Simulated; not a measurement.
# Sb_C in SiC (F-43m), charge 0, part 2 of 2

Aim: the structure, spin and electronic states of Sb_C in SiC (F-43m) with charge 0. The model is a cell of 54 host atoms with 1 C taken out and 1 Sb put in.

Plane-wave PAW DFT, r2SCAN; relaxation and single points of a defect supercell.

So far: Set-up; Relaxation, r2SCAN.

## (3) Single point on the relaxed structure

Level of this step: plane-wave PAW DFT, r2SCAN; single point of a neutral defect supercell on the structure relaxed with r2SCAN.

This run also reports how far each state near the gap is spread, and the spin density at the nuclei.

q0_M1.point/input.yaml reads:

```yaml
crystal:
  checkpoint: "../q0_M1.relax.run"
  host: checkpoint
basis:
  ecutwfc: 500
  xc_grid: 2
hamiltonian:
  xc: r2scan
kpoints:
  mp_grid: { grid: [2, 2, 2], shift: [0.5, 0.5, 0.5] }
magnetization:
  spin_polarized: true
  initial_magnetization: 1
  spin_locking: { lock_magnetization: hard }
scf:
  occupations: { method: fixed }
  max_iter: 80
output:
  forces: true
  eigenvalues: true
  charged_corrections:
    epsilon: 7.01
    static_epsilon: 10.34
    defect_position: [0.416667, 0.416667, 0.416667]
  eigenstates: { localisation: true }
  populations: true
  efg: {}
  band_densities: [{ bands: [v1, v1] }, { bands: [c1, c1] }]
  write_density: true
  write_potential: true
  volumetric_format: npy
checkpoint:
  read: "../q0_M1.relax.run"
  write: "../q0_M1.point.run"
  compress: false
  write_wavefunctions: false
  write_every: 100000
```

Run with:

```sh
$ dft run input.yaml --threads 4 --pin off --max-ram 7536MiB --backend cpu --events-out ev --progress --plain --runs-dir out
```

Numbers of over 12 decimals in the logs are rounded to 6 here.

What it wrote:

```text
[...]
crystal.checkpoint: the structure is that of <dir>, a `relax` run, at its step 8: its result, under r2scan at a charge of 0 e; 54 atoms read, 0 with a starting moment; crystal.structure_sha256 for this input is
Sb: output.efg is read without spin–orbit coupling, which moves field gradients at and beside such atoms by some per cent and up to a factor of two; PAW files take it under magnetization.noncollinear and magnetization.spin_orbit
[...]
Crystal: 54 atoms, lattice volume = 558.130 Å³
Basis set: ecut = 500 eV, 14163 PW (Γ), exchange–correlation on 144×144×144 points (8 copies of the dense FFT grid, shifted against one another)
Bands: 168, of which v1, the nominal top of the filled ones, is band 114 counted from 1 (113 counted from 0)
Symmetry: 1 space group operations
[...]
k-points: 4 of 8 (time reversal used)
[...]
Stability of the state it starts from, as read at its close in the collinear treatment: not read, because the mixer in use, unlike msr1, does not test its closes by its own steps (another_mixer); its run was given moments
Starting moments: Σ|m| = 1 μB on 54 of 54 sites; this step starts from the density that it was given
[...]
SCF iter   1: F=—  HF=-30304.857820 eV  |F-HF|=—  |Δ(HF+E_count)|=         —  Δρ=4.48e-7 (↑4.38e-7 ↓4.48e-7)  dr2=3.67e-9  dr2_τ=1.43e-11  dr2_m=7.92e-12  M=1.000 μB ∫|m|=1.063 μB  β_m=1.20  ethr=5.14e-12  ⟨swp⟩=3.2  Hψ=3168  notcnv=0
[...]
SCF iter   2: F=-30304.857820 eV  HF=-30304.857820 eV  |F-HF|=9.79e-10  |Δ(HF+E_count)|=  7.57e-10  Δρ=3.37e-7 (↑3.37e-7 ↓3.37e-7)  dr2=2.10e-9  dr2_τ=8.32e-12  dr2_m=8.77e-13  M=1.000 μB ∫|m|=1.063 μB  ethr=1.62e-12  ⟨swp⟩=6.0  Hψ=5427  notcnv=0
SCF 1 converged in 2 iterations: F = -30304.857820 eV  dr2 = 2.10e-9
[...]
this state was not tested for a lower state beside it, because the mixer in use, unlike msr1, does not test its closes by its own steps (another_mixer; see scf.mixing.algorithm and scf.lower_state_search)
SCF converged after 2 iterations
Magnetization: 1.0000 μB (114.0000 up, 113.0000 down)
Absolute magnetization: 1.0649 μB (∫|ρ↑−ρ↓|, with the PAW one-centre terms)
[...]
Per-site moments (μB) at R_I (Å): [(0.00348072, 0.778012), (0.0052813, 0.778709), (0.00409336, 0.758672), [... 51 left out ...]
Free energy (F): -30304.857820 eV
[...]
Internal energy: -30304.857820 eV  (E = F + TS)
E sigma→0 (E₀):  -30304.857820 eV
Fermi energy:    12.009850 (↑ 12.072939, ↓ 10.470883) eV
[...]
--- Forces (eV/Å), atoms counted from 1 ---
  atom   1  Si    -0.00092082     0.00107627    -0.00086800
  atom   2  C     -0.00009271    -0.00145707     0.00026932
  [... 7 atoms left out ...]
  atom  10  C     -0.00156294     0.00012565     0.00012881
  [... 1 atom left out ...]
  atom  12  C     -0.00009782    -0.00244525    -0.00112347
  [... 3 atoms left out ...]
  atom  16  C      0.00003650    -0.00155375     0.00017331
  [... 10 atoms left out ...]
  atom  27  Si     0.00535303     0.00084007     0.00587901
  atom  28  Sb    -0.00373183    -0.00886761     0.00112636
  atom  29  Si     0.00361271     0.00090502     0.00096142
  [... 2 atoms left out ...]
  atom  32  C     -0.00170759    -0.00056763    -0.00037318
  atom  33  Si     0.00176572    -0.00085642     0.00275575
  atom  34  C     -0.00185756    -0.00151360    -0.00166583
  [... 10 atoms left out ...]
  atom  45  Si    -0.00013482    -0.00077135     0.00459476
  [... 9 atoms left out ...]
  max |Σ_I F_I| component: 2.22e-3 eV/Å
--- PAW observables at the nuclei: V_zz in 10²¹ V/m², potentials from the cell's mean, atoms counted from 1 ---
  [... 18 lines on atoms farther from the defect left out ...]
  atom  10  C  V_zz =    -1.051995   η = 0.8436   by run symmetry: allowed
            electrostatic potential = -419.310109 V   contact ρ = 864.753943 e/Å³   contact ρ_s (e/Å³): all electrons +0.169559, valence +0.158834
  [... 2 lines on atoms farther from the defect left out ...]
  atom  12  C  V_zz =    -1.130032   η = 0.7125   by run symmetry: allowed
[...]
atom  16  C  V_zz =    -1.127873   η = 0.7131   by run symmetry: allowed
[...]
atom  27  Si V_zz =    +1.454066   η = 0.0030   by run symmetry: allowed
[...]
atom  28  Sb V_zz =    +0.326589   η = 0.0718   by run symmetry: allowed
[...]
atom  29  Si V_zz =    +1.359771   η = 0.0053   by run symmetry: allowed
[...]
atom  32  C  V_zz =    -1.127996   η = 0.7129   by run symmetry: allowed
[...]
atom  33  Si V_zz =    +1.358691   η = 0.0058   by run symmetry: allowed
[...]
atom  34  C  V_zz =    -1.027283   η = 0.8300   by run symmetry: allowed
[...]
atom  45  Si V_zz =    +1.360043   η = 0.0048   by run symmetry: allowed
[...]
--- Band table (eV; the first three rows and the last of 8) ---
[...]
[... further k-points left out ...]
--- Löwdin populations: 54 sites ---
  site symbol       q [e]    m [muB]
     0     Si      2.9033     0.0184
     1      C      5.0282     0.0114
  [... 7 atoms left out ...]
     9      C      5.0323     0.0096
  [... 1 atom left out ...]
    11      C      5.0311     0.0033
  [... 3 atoms left out ...]
    15      C      5.0310     0.0033
  [... 10 atoms left out ...]
    26     Si      3.1581     0.0603
    27     Sb     14.6394     0.0179
    28     Si      3.1539     0.0389
  [... 2 atoms left out ...]
    31      C      5.0309     0.0033
    32     Si      3.1540     0.0387
    33      C      5.0321     0.0085
  [... 10 atoms left out ...]
    44     Si      3.1539     0.0388
  [... 9 atoms left out ...]
  spilling = 0.010726 (of n_electrons = 227.000000)
--- Band densities, each state counted as filled ---
  window                                       electrons  max residual (eV)  cut levels
  bands: [v1, v1]                    1.000000 + 1.000000             9.0e-6           0
  bands: [c1, c1]                    1.000000 + 1.000000             1.1e-5           1
```

The job ended after 60 s (4 threads of Arm Neoverse V1, shared host; peak memory 2.8 GiB; 3.9 min of CPU time).

States next to the filling edge at the first k-point, on the run's own zero (eigenstates.tsv). The participation number counts the atoms that a state is spread over, of 54; bands count from 0.

| spin | band | energy (eV) | occupation | participation | largest share on | share |
| --- | --- | --- | --- | --- | --- | --- |
| down | 107 | 9.070 | 1.00 | 36.7 | C2 | 0.05 |
| down | 108 | 9.486 | 1.00 | 30.4 | C6 | 0.05 |
| down | 109 | 9.486 | 1.00 | 30.4 | C38 | 0.05 |
| down | 110 | 9.921 | 1.00 | 11.3 | Sb28 | 0.21 |
| down | 111 | 10.471 | 1.00 | 11.7 | Sb28 | 0.19 |
| down | 112 | 10.471 | 1.00 | 11.7 | Sb28 | 0.19 |
| down | 113 | 12.350 | 0.00 | 42.3 | Si27 | 0.07 |
| down | 114 | 12.592 | 0.00 | 44.8 | Si29 | 0.05 |
| down | 115 | 12.593 | 0.00 | 44.8 | Si33 | 0.05 |
| down | 116 | 13.323 | 0.00 | 46.4 | Si27 | 0.04 |
| down | 117 | 13.424 | 0.00 | 46.4 | Si29 | 0.04 |
| up | 108 | 9.475 | 1.00 | 30.4 | C6 | 0.05 |
| up | 109 | 9.475 | 1.00 | 30.4 | C36 | 0.05 |
| up | 110 | 9.893 | 1.00 | 11.6 | Sb28 | 0.20 |
| up | 111 | 10.457 | 1.00 | 11.9 | Sb28 | 0.19 |
| up | 112 | 10.457 | 1.00 | 11.9 | Sb28 | 0.19 |
| up | 113 | 12.073 | 1.00 | 37.7 | Si27 | 0.08 |
| up | 114 | 12.458 | 0.00 | 42.8 | Si29 | 0.05 |
| up | 115 | 12.459 | 0.00 | 42.9 | Si33 | 0.05 |
| up | 116 | 13.147 | 0.00 | 42.8 | Si27 | 0.06 |
| up | 117 | 13.339 | 0.00 | 45.8 | Si29 | 0.04 |
| up | 118 | 13.339 | 0.00 | 45.8 | Si33 | 0.04 |

Valence electrons by atom (Löwdin), nearest atoms first, with the excess over far atoms of the same element, which can also hold differences between inequivalent host sites (the log counts sites from 0):

| atom | distance from the centre (Å) | electrons | excess |
| --- | --- | --- | --- |
| Sb28 | 0.02 | 14.639 | - |
| Si33 | 2.27 | 3.154 | 0.255 |
| Si29 | 2.28 | 3.154 | 0.255 |
| Si45 | 2.28 | 3.154 | 0.255 |
| Si27 | 2.30 | 3.158 | 0.260 |
| C16 | 3.14 | 5.031 | 0.007 |
| C32 | 3.14 | 5.031 | 0.007 |
| C34 | 3.14 | 5.032 | 0.008 |

The atoms' spheres hold 0.19 of the 1 μB, none over 0.02 μB.

Isotropic hyperfine couplings from the contact spin densities (Fermi contact term with core polarisation, no dipolar part), the largest:

| atom | isotope | distance from the centre (Å) | contact spin density (e/Å³) | A (MHz) |
| --- | --- | --- | --- | --- |
| Sb28 | 121Sb | 0.02 | 3.43 | 547.7 |
| Si27 | 29Si | 2.30 | 0.242 | -31.8 |
| C26 | 13C | 3.14 | 0.170 | 28.3 |
| C10 | 13C | 3.14 | 0.170 | 28.2 |
| C22 | 13C | 3.15 | 0.169 | 28.2 |
| C2 | 13C | 5.33 | 0.162 | 27.0 |
| C30 | 13C | 3.14 | 0.161 | 26.9 |
| C46 | 13C | 3.14 | 0.161 | 26.9 |
| C34 | 13C | 3.14 | 0.161 | 26.8 |
| C6 | 13C | 4.36 | 0.148 | 24.7 |

Spin density in the ac plane at fractional y = 0.417, through the centre, with atoms of C and Sb within 0.45 Å of it.

Ten even steps from '_' (-2.68 × 1e-3 e/Å³) to '@' (6.39 × 1e-3 e/Å³), each cell a mean:
```
%%**--::::++**##++==----::::==##@@%%==::::::----++%%
++==--::::==++++====--::::::--++****==--::::::----++
==--::----====--------::::----====--::::------::::--
----::::--==--::::==**==----------::::----------::::
--==--::::----::::==####==::::------::==++==----::::
::..----::::::::::==++--::::::::::------++==----::::
::..::++==--------++**--..::------::------::::::----
++--::--++++++======++==::::==****==::----::::--++**
%%==--::--========------::--++%%@@##==::------==##@@
%%++------------::::::::----==**%%%%++--::----==**%%
++==--------::::::::::--------==++++==::::------==++
::::::::--::::----========--------::::::::::----::::
..__::==--::::--====::==++==----::::....==----::::::
==--++%%**--::--==--____--==--::--====--++**==::::--
++####@@##++------==::__--==::::--==****++##++------
================--==========::::--======--------====
++--::....::--====----====--::::======::::::::--++**
**--::::--------====--::::::::--==++==::::----==++##
**==::--==++==::--====--::::::--==++==::::========**
++++--::--====::::++**==--::------++++::::--==------
--++++--::----::..++@@##--::--------++==::::----::::
--==++++--::::::::++##++--::------::::------::::----
####++++**==--::--++##::__::==++==--....--==----==**
@@##==::==****++====++--..::++##%%**--::::----==**%%
```
Columns run along a (9.2 Å), rows up along c (9.2 Å). Atoms in or near the plane, at fractional coordinates: C at (0.08, 0.08), C at (0.08, 0.42), C at (0.08, 0.76), C at (0.42, 0.08), Sb at (0.42, 0.42), C at (0.42, 0.76), C at (0.76, 0.08), C at (0.76, 0.42), C at (0.75, 0.75).

Valence density in the ac plane at fractional y = 0.417, through the centre, with atoms of C and Sb within 0.45 Å of it. It is the smooth field of the valence electrons, not physical close to the nuclei.

Ten steps, logarithmic in the rise over the least value, from '_' (0 e/Å³) to '@' (16 e/Å³), each cell a mean:
```
..::::::::::::....::::----::::::....::::::--::::::..
::::..........::::::::..........::::::..........::::
----::..______..::--::..______..::----::..______..::
====--::______..--====--..______::--==--::..____..--
==++==--::....::--==++==--..____::--==++==::..__..--
==++++==--::..::--==++++==--::..::--==++++==::....::
--==++++==--::::::--==++++==--::::--==++++==--::::::
::--====----::..::::--====----::..::--======----::::
::::::::::::::::::::::::::::::::....::::::::::::::..
::::....____..::::::::..____....::::::............::
--::..______..::----::..________::::--::..______..::
====--..______::--==++--::______::--==--::..____..::
==++==--..__..::==##%%##==::____..--==++==::..__..--
==++++==--....::==##@@@@##==::....--==++++==--....--
==++++++==::::::--++%%@@%%++--::::::==++++++==::::::
----======--::::::--++****==--::::::--======----::::
::::::::::::::..::::::------::::::::::::::::::::::..
::::............::::::..........::::::............::
--::::..____..::::::::..______....::::::..______..::
--==--::______::------::..______..------::..____..::
==++==--::____..--======::..____..--======::..__..::
==++++==--::....--==++++==--....::--==++++==::....::
--==++++==--::::--==++++++==::::::--==++++++--::::::
::--======--::..::--========--::..::--========--::::
```
Columns run along a (9.2 Å), rows up along c (9.2 Å). Atoms in or near the plane, at fractional coordinates: C at (0.08, 0.08), C at (0.08, 0.42), C at (0.08, 0.76), C at (0.42, 0.08), Sb at (0.42, 0.42), C at (0.42, 0.76), C at (0.76, 0.08), C at (0.76, 0.42), C at (0.75, 0.75).

Electrostatic potential energy in the ac plane at fractional y = 0.417, through the centre, with atoms of C and Sb within 0.45 Å of it. With pseudopotentials it is smooth inside the atoms' cores, unlike the true potential.

Ten even steps from '0' (-54 eV) to '9' (13 eV), each cell a mean:
```
57999975468999874478999864
67999997668999986578999986
88999999888999998888999998
87899999977999999888999999
52379999852489999743699999
60038888850048999830179999
84127876784137877862058878
78778876688778865687678765
58999987789999874478999864
67999999889999986678999986
88999999878999998888999998
87899998666789999888999999
52489998655568999843599999
50048998656657899840069999
84127999765656899972048878
78668888876556788787678765
57999876788767887668999864
67999986789999998767899986
88999998889999999888899998
88899999888999999988999999
63479999864699999854699999
61038999850059999830169999
84116887872037888861048878
78767875677558865687568755
```
Columns run along a (9.2 Å; values clipped at the 3rd and 97th percentile), rows up along c (9.2 Å). Atoms in or near the plane, at fractional coordinates: C at (0.08, 0.08), C at (0.08, 0.42), C at (0.08, 0.76), C at (0.42, 0.08), Sb at (0.42, 0.42), C at (0.42, 0.76), C at (0.76, 0.08), C at (0.76, 0.42), C at (0.75, 0.75).

From the caveats of place-levels on the r2SCAN run of this state at a 2×2×2 shifted mesh, each cut to its opening words:

- charge 0 (1 μB): a band-filling correction moves a carrier to the host's band edge, which changes its energy by -0.029 eV
- charge 0 (1 μB): its alignment with the host at atomic sites is doubtful: the mean over the far sites moves by +0.0998 eV from their farther parts to their nearer, more than [...]
- charge 0 (1 μB): flagged: stability check not made

## (4) Outcome

| Quantity | Value |
| --- | --- |
| charge | 0 |
| total moment | 1.00 μB, locked in the input |
| energy gained in the first finished relaxation of this state as set up | 17.32 eV, from the randomly displaced start |
| largest displacement from the ideal sites | 0.42 Å |
| neighbours of Sb28 | Si 2.28, Si 2.28, Si 2.28, Si 2.29, C 3.13, C 3.13, C 3.13, C 3.14, C 3.14, C 3.14, C 3.14, C 3.14, C 3.14, C 3.16 Å |
| move of Sb28 off its site | 0.02 Å |
| states at the filling edge | highest filled above lowest empty |

In words: At charge 0 the cell relaxes by 17.32 eV from its start (a figure that depends in part on that start) in its first finished relaxation; after the last one (r2SCAN) atoms stand up to 0.42 Å from the ideal sites. place-levels (r2SCAN) holds charge 0 at 1 μB, and puts (+1/0) at 1.81 eV (with band filling) (no change of the lowest state) and (0/−1) at 1.78 eV (with band filling) (no change of the lowest state) above the valence top, with a gap of 1.71 eV. The energy fell by 17.317 eV from the randomly displaced start; against the sites as typed, Si27 ends farthest off, by 0.42 Å, once the mean shift is taken out. Under r2SCAN at a 2×2×2 shifted mesh, the highest filled level lies above the lowest empty one, over k-points or spin channels, which fixed occupations don't describe. Under r2SCAN at a 2×2×2 shifted mesh, the place-levels run that reads this state adds a band-filling term of -0.03 eV, which it does where it finds carriers beyond a band edge of the host. Under r2SCAN the spin or a carrier reads as spread out; as far as it is, those hyperfine couplings shrink as the cell grows and aren't those of a centre alone. Keep in mind: r2SCAN makes the gap too small and tends to spread out bound carriers; spin–orbit coupling, which can matter with heavy atoms, is left out.

[Logs are printed without paths, hosts, clocks, repeated set-up lines and the standing remarks that a program may print on its own settings, such as how far it seeks lower states.]

[Hosts, paths, dates, database ids (printed as entryN), source tags and the programs' standing remarks are cut or masked in the printed files.]

[A defect's name tells the site on which it was built; relaxed atoms can leave that site.]

[For some hosts the program warned that the k-mesh of the response run may be too coarse for force constants and the static dielectric constant; such warnings are not shown here.]
